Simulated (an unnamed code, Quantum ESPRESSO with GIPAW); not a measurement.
**Li3PO4 (Lithiophosphate): from the crystal structure to its NMR spectrum**

Wanted: NMR shieldings and quadrupolar couplings for each site of Li3PO4 (Lithiophosphate).

What was measured: 31P isotropic shift 10.8 ppm, in “Formation of Geopolymers Using Sodium Silicate Solution and Aluminum Orthophosphate” (2020; PMC7560488), quoting earlier work. Shifts are on the scales named with the reference lines below.

Program: Quantum ESPRESSO with GIPAW 8.0dev (patched build). Level of theory: DFT, PBEsol, plane-wave PAW (pslibrary 1.0.0 recipes), scalar-relativistic, GIPAW; a patched development version of the program. Results are calculated unless marked as measured.

Most raw output is cut from this account.

### 1. The structure

It takes space group Pmn2_1 (No. 31, orthorhombic). Conventional cell: a = 6.115 Å, b = 5.239 Å, c = 4.855 Å, α = 90.00°, β = 90.00°, γ = 90.00°. Nearest to P lie 4 O at 1.56 Å. Nearest to O lie 1 P at 1.56 Å and 3 Li at 1.92 to 1.95 Å. Nearest to O lie 1 P at 1.56 Å and 3 Li at 1.95 to 1.99 Å. Nearest to O lie 1 P at 1.56 Å and 3 Li at 1.96 to 2.02 Å. Li has 4 O at 1.95 to 2.02 Å nearest. Nearest to Li lie 4 O at 1.92 to 1.97 Å. Farther neighbours and most contacts between anions are not listed.

The cell is an entry of the Crystallography Open Database.

This structure had its atoms relaxed beforehand (DFT, PBEsol, plane-wave PAW (pslibrary 1.0.0 recipes), Quantum ESPRESSO with GIPAW), starting from the database entry, since shieldings follow bond lengths closely.

### 2. The SCF step

First the ground state. The response equations take the occupied wavefunctions as exact, so conv_thr is set much tighter than for an energy. No empty states are asked for: the response is solved without them. The mesh has a spacing of 0.44 Å⁻¹ at most. The PAW files were made with ld1.x from the pslibrary 1.0.0 recipes, with GIPAW reconstruction switched on.

scf.in reads:

```
&control
  calculation = 'scf'
  prefix = 'x'
  outdir = './tmp/'
  pseudo_dir = './'
/
&system
  ibrav = 0
  nat = 16
  ntyp = 3
  ecutwfc = 55
  ecutrho = 330
  nbnd = 38
/
&electrons
  conv_thr = 1.0d-10
  mixing_beta = 0.7
  electron_maxstep = 100
/
ATOMIC_SPECIES
  P 30.974 P.pbesol-n-kjpaw_psl.1.0.0-gipaw.UPF
  O 15.999 O.pbesol-n-kjpaw_psl.1.0.0-gipaw.UPF
  Li 6.940 Li.pbesol-sl-kjpaw_psl.1.0.0-gipaw.UPF
CELL_PARAMETERS angstrom
  6.11500000 0.00000000 0.00000000
  0.00000000 5.23940000 0.00000000
  0.00000000 0.00000000 4.85540000
ATOMIC_POSITIONS crystal
  P 0.50000000 0.17460478 0.49875051
  P 0.00000000 0.82539522 -0.00124949
  O 0.00000000 0.81975894 0.31918065
  O 0.50000000 0.18024106 0.81918065
  O 0.50000000 0.89268420 0.39685928
  O 0.00000000 0.10731580 0.89685928
  O 0.70891283 0.31383847 0.39223458
  O 0.79108717 0.68616153 0.89223458
  O 0.29108717 0.31383847 0.39223458
  O 0.20891283 0.68616153 0.89223458
  Li 0.00000000 0.15678356 0.49015051
  Li 0.50000000 0.84321644 0.99015051
  Li 0.74704066 0.67300209 0.49084495
  Li 0.75295934 0.32699791 0.99084495
  Li 0.25295934 0.67300209 0.49084495
  Li 0.24704066 0.32699791 0.99084495
K_POINTS automatic
  3 3 3 0 0 0
```

The run is started by

```sh
$ mpirun -np 4 pw.x -nk 4 -in scf.in > scf.out
```

It converged in 20 cycles to an estimated accuracy of 5e-11 Ry, on 8 irreducible k-points.

### 3. GIPAW: job nmr

A uniform field breaks periodicity, so gipaw.x applies it as a wave of small q and takes the limit. It solves for the first-order states, builds the induced current and gets the field at each nucleus by Biot–Savart; the PAW spheres add what the smooth waves miss near the nuclei. pawproj makes the reconstruction use the PAW data sets' own projectors.

nmr.in reads:

```
&inputgipaw
  job = 'nmr'
  prefix = 'x'
  tmp_dir = './tmp/'
  restart_mode = 'from_scratch'
  verbosity = 'low'
  q_gipaw = 0.01
  spline_ps = .true.
  conv_threshold = 1.0d-11
  use_nmr_macroscopic_shape = .false.
  pawproj(1) = .true.
  pawproj(2) = .true.
  pawproj(3) = .true.
/
```

The run is started by

```sh
$ mpirun -np 4 gipaw.x -in nmr.in > nmr.out
```

The f-sum rule is met to 0.0063 of 67.2 (0.009 %). Converged shieldings require that this miss be small, but a small miss does not prove them.

From the symmetric part of each tensor, with principal values σ11 ≤ σ22 ≤ σ33: σ_iso is their mean, the span is σ33 − σ11 and the skew 3(σ_iso − σ22)/span. (gipaw.x prints an anisotropy in another convention.)

```
 site  atom no.  atoms in cell  σ_iso (ppm)  span (ppm)   skew
    P         1              2        257.1         2.8  -0.32
 O(1)         3              2        156.9        78.3   0.99
 O(2)         5              2        155.7        70.6   0.87
 O(3)         7              4        153.1        78.8   0.96
Li(1)        11              2        80.16        4.67  -0.14
Li(2)        13              4        79.72        2.82   0.57
```

The macroscopic shape term is switched off. For a spherical sample the valence susceptibility of this run would add about 8 ppm to every site, a rough estimate, since the susceptibility converges slowly and lacks part of the PAW terms. Differences within the crystal don't depend on it, but shieldings of different compounds can't be compared to better than a few ppm without it.

In this run the largest span is that of O(3) (site symmetry 1), with principal values 126.4, 127.8 and 205.2 ppm. On O(2) the most shielded direction lies along its short bond to P: a field along the bond can't mix the bonding orbital with those across it, so the paramagnetic term is smallest there. On O(3) the most shielded direction lies along its short bond to P: a field along the bond can't mix the bonding orbital with those across it, so the paramagnetic term is smallest there.

How the isotropic values are made up (ppm). The core part is that of the free atom's core; bare is the current of the smooth valence states; the last two are what the PAW spheres add to the diamagnetic and the paramagnetic current:

```csv
site,core,bare,"reconstruction, dia","reconstruction, para"
P,907.9,-42.4,-2.1,-606.3
O(1),270.5,44.0,17.9,-175.6
O(2),270.5,43.6,17.9,-176.3
O(3),270.5,42.9,17.9,-178.2
Li(1),0.0,12.8,69.6,-2.2
Li(2),0.0,12.9,69.2,-2.4
```

### 4. Field gradients

7Li and 17O have a quadrupole moment, which couples to the field gradient and broadens the lines. The gradient is a property of the ground-state density and needs no response; it is taken from a second code that counts the whole PAW charge. C_Q = eQV_zz/h, with Q = -0.0401 barn for 7Li, -0.02558 barn for 17O.

This step: DFT, PBEsol, plane-wave PAW, default files (PAW set soft_2), scalar-relativistic, field gradients (unnamed code), on the same atoms.

input.yaml reads:

```yaml
crystal:
  lattice:
    - [6.115, 0.0, 0.0]
    - [0.0, 5.2394, 0.0]
    - [0.0, 0.0, 4.8554]
  atoms:
    - { symbol: P, position: [0.5, 0.1746047843, 0.4987505092] }
    - { symbol: P, position: [0.0, 0.8253952157, -0.0012494908] }
    - { symbol: O, position: [0.0, 0.8197589362, 0.3191806524] }
    - { symbol: O, position: [0.5, 0.1802410638, 0.8191806524] }
    - { symbol: O, position: [0.5, 0.8926841954, 0.3968592763] }
    - { symbol: O, position: [0.0, 0.1073158046, 0.8968592763] }
    - { symbol: O, position: [0.708912827, 0.3138384719, 0.3922345823] }
    - { symbol: O, position: [0.791087173, 0.6861615281, 0.8922345823] }
    - { symbol: O, position: [0.291087173, 0.3138384719, 0.3922345823] }
    - { symbol: O, position: [0.208912827, 0.6861615281, 0.8922345823] }
    - { symbol: Li, position: [0.0, 0.156783557, 0.4901505069] }
    - { symbol: Li, position: [0.5, 0.843216443, 0.9901505069] }
    - { symbol: Li, position: [0.7470406638, 0.6730020862, 0.4908449453] }
    - { symbol: Li, position: [0.7529593362, 0.3269979138, 0.9908449453] }
    - { symbol: Li, position: [0.2529593362, 0.6730020862, 0.4908449453] }
    - { symbol: Li, position: [0.2470406638, 0.3269979138, 0.9908449453] }
kpoints:
  mp_grid: { grid: [3, 3, 4] }
scf:
  occupations: { method: fixed }
hamiltonian:
  xc: pbesol
  pseudopotentials: { kind: paw, frozen_core: stored }
output:
  forces: false
  stress: false
  efg: { quadrupole_moments_barn: { O: -0.02558, Li: -0.0401 } }
```

The run is started by

```sh
$ dft run input.yaml --threads 4 --pin off --max-ram 16384MiB --backend cpu --events-out ev --progress --plain --runs-dir out
```

The job ended after 4 s (4 threads; peak memory 0.45 GiB).

Among nuclei of half-integer spin the second-order effect is largest for 17O on O(2) (spin 5/2, C_Q -5.50 MHz): at 9.4 T it moves the centre of gravity of the MAS line by -62 ppm from δ_iso, and by a quarter of that at twice the field, by δ_Q = −(3/40)(C_Q/ν0)²(1 + η²/3)[I(I+1) − 3/4]/[I²(2I−1)²] × 10⁶ ppm with ν0 = 54.3 MHz.

### 5. From shieldings to shifts

A shielding is counted from the bare nucleus and a shift from a reference compound, with the opposite sign. A fitted line does better than one reference, as its slope takes up part of the functional's error. For ¹H and ⁷Li, with little paramagnetic shielding, slope and scatter come mostly from geometry, vibration and the shape term.

Shifts follow from reference lines fitted to measured solids with this functional and these files. 31P: δ = (270.7 − σ) / 1.137, zero at H3PO4 85%, fitted to 8 measured values, from AlPO4, BPO4, CaP2H6O9, CsH2PO4, GaPO4, Na2PHO4 and NH4H2PO4, with a scatter of 1.1 ppm r.m.s. (this compound left out), on σ without the shape term; 7Li: δ = (87.45 − σ), zero at aqueous Li+, fitted to 8 measured values, from Li2CO3, Li2O, Li2S, Li2Si2O5, LiBr, LiCl, LiF and LiPF6, with a scatter of 0.96 ppm r.m.s., with σ taken with the shape term of a sphere (7.8 ppm here). Kinds of site that fitted badly were split off after the misses were seen, so the scatter is that of the points kept.

Covalently bonded atoms count as neighbours within 1.18 times the sum of their radii. Otherwise a cation's neighbours lie within 1.2 times its shortest bond (1.3 for large cations, each anion's radius taken off where they differ), and an anion's are the cations that count it.

```
 site  atom no.  atoms in cell                     surroundings     bonds (Å)  δ_iso (ppm)  C_Q (MHz)   η_Q
    P         1              2                          PO4, Q0         1.558         12.0          -     -
 O(1)         3              2  non-bridging on P; 4 neighbours  1.56 to 1.95            -      -5.48  0.09
 O(2)         5              2  non-bridging on P; 4 neighbours  1.56 to 1.99            -      -5.50  0.12
 O(3)         7              4  non-bridging on P; 4 neighbours  1.56 to 2.02            -      -5.45  0.02
Li(1)        11              2                             LiO4  1.95 to 2.02        -0.49     -0.087  0.67
Li(2)        13              4                             LiO4  1.92 to 1.97        -0.05      0.049  0.29
```

The 3 O sites spread over 3.7 ppm in shielding, from O(3) (least shielded) to O(1). The 2 Li sites spread over 0.44 ppm in shielding, from Li(2) (least shielded) to Li(1).

Simulated spectrum, 31P MAS at 60 kHz, 11.7 T (201.8 MHz), lines broadened by 1.2 ppm; rigid lattice, with dipolar and J couplings left out: a single narrow line at 12.0 ppm.

Simulated spectrum, 7Li fast MAS, 20 T (331.0 MHz), central transition to second order, lines broadened by 0.5 ppm; rigid lattice, with dipolar and J couplings and satellite transitions left out: a single narrow line at -0.07 ppm.

### 6. Against experiment

```
                 quantity  site  measured  calculated  difference
31P isotropic shift (ppm)     P      10.8        12.0        +1.2
```

### 7. Results

```json
{"31P shift": "12.0 ppm", "7Li shift": "-0.05, -0.49 ppm", "7Li size of C_Q": "0.049, 0.087 MHz", "17O shielding without shape term": "153.1, 155.7, 156.9 ppm", "17O size of C_Q": "5.45, 5.50, 5.48 MHz"}
```

What this shows: 31P has one site (PO4, Q0), with isotropic shift 12.0 ppm. 7Li has 2 sites, in the ratio 2:1: Li(2) (LiO4) at a shift of -0.05 and Li(1) (LiO4) at a shift of -0.49 ppm. The closest two lie 0.44 ppm apart, less than the scatter of the reference line; errors within one crystal cancel in part, but their order is not certain. Verdict on the shifts: 31P good, missed by 1.2 ppm at most, 1.1 times the scatter of its line. No sound run at another cutoff or mesh is at hand, so convergence rests on the f-sum rule and on experience with these files. In PBE checks against another PAW code, field gradients made this way came out (cores as stored) 4 to 9 % larger on O (three silicas and corundum) and 6 % smaller on Al (corundum alone). This build of gipaw.x prints that it is not audited and that its numbers are no references by themselves. It also reports spline_ps as false although the input sets it; why was not traced. The field gradients use PAW files made for PBE.

[Logs are printed without paths, hosts, clocks, repeated set-up lines and the standing remarks that a program may print on its own settings, such as how far it seeks lower states.]

[Hosts, paths, dates, database ids (printed as entryN), source tags and the programs' standing remarks are cut or masked in the printed files.]

[Where no reference line passes its bar on scatter, no shift is given, so a measured shift of this compound may stand uncompared.]
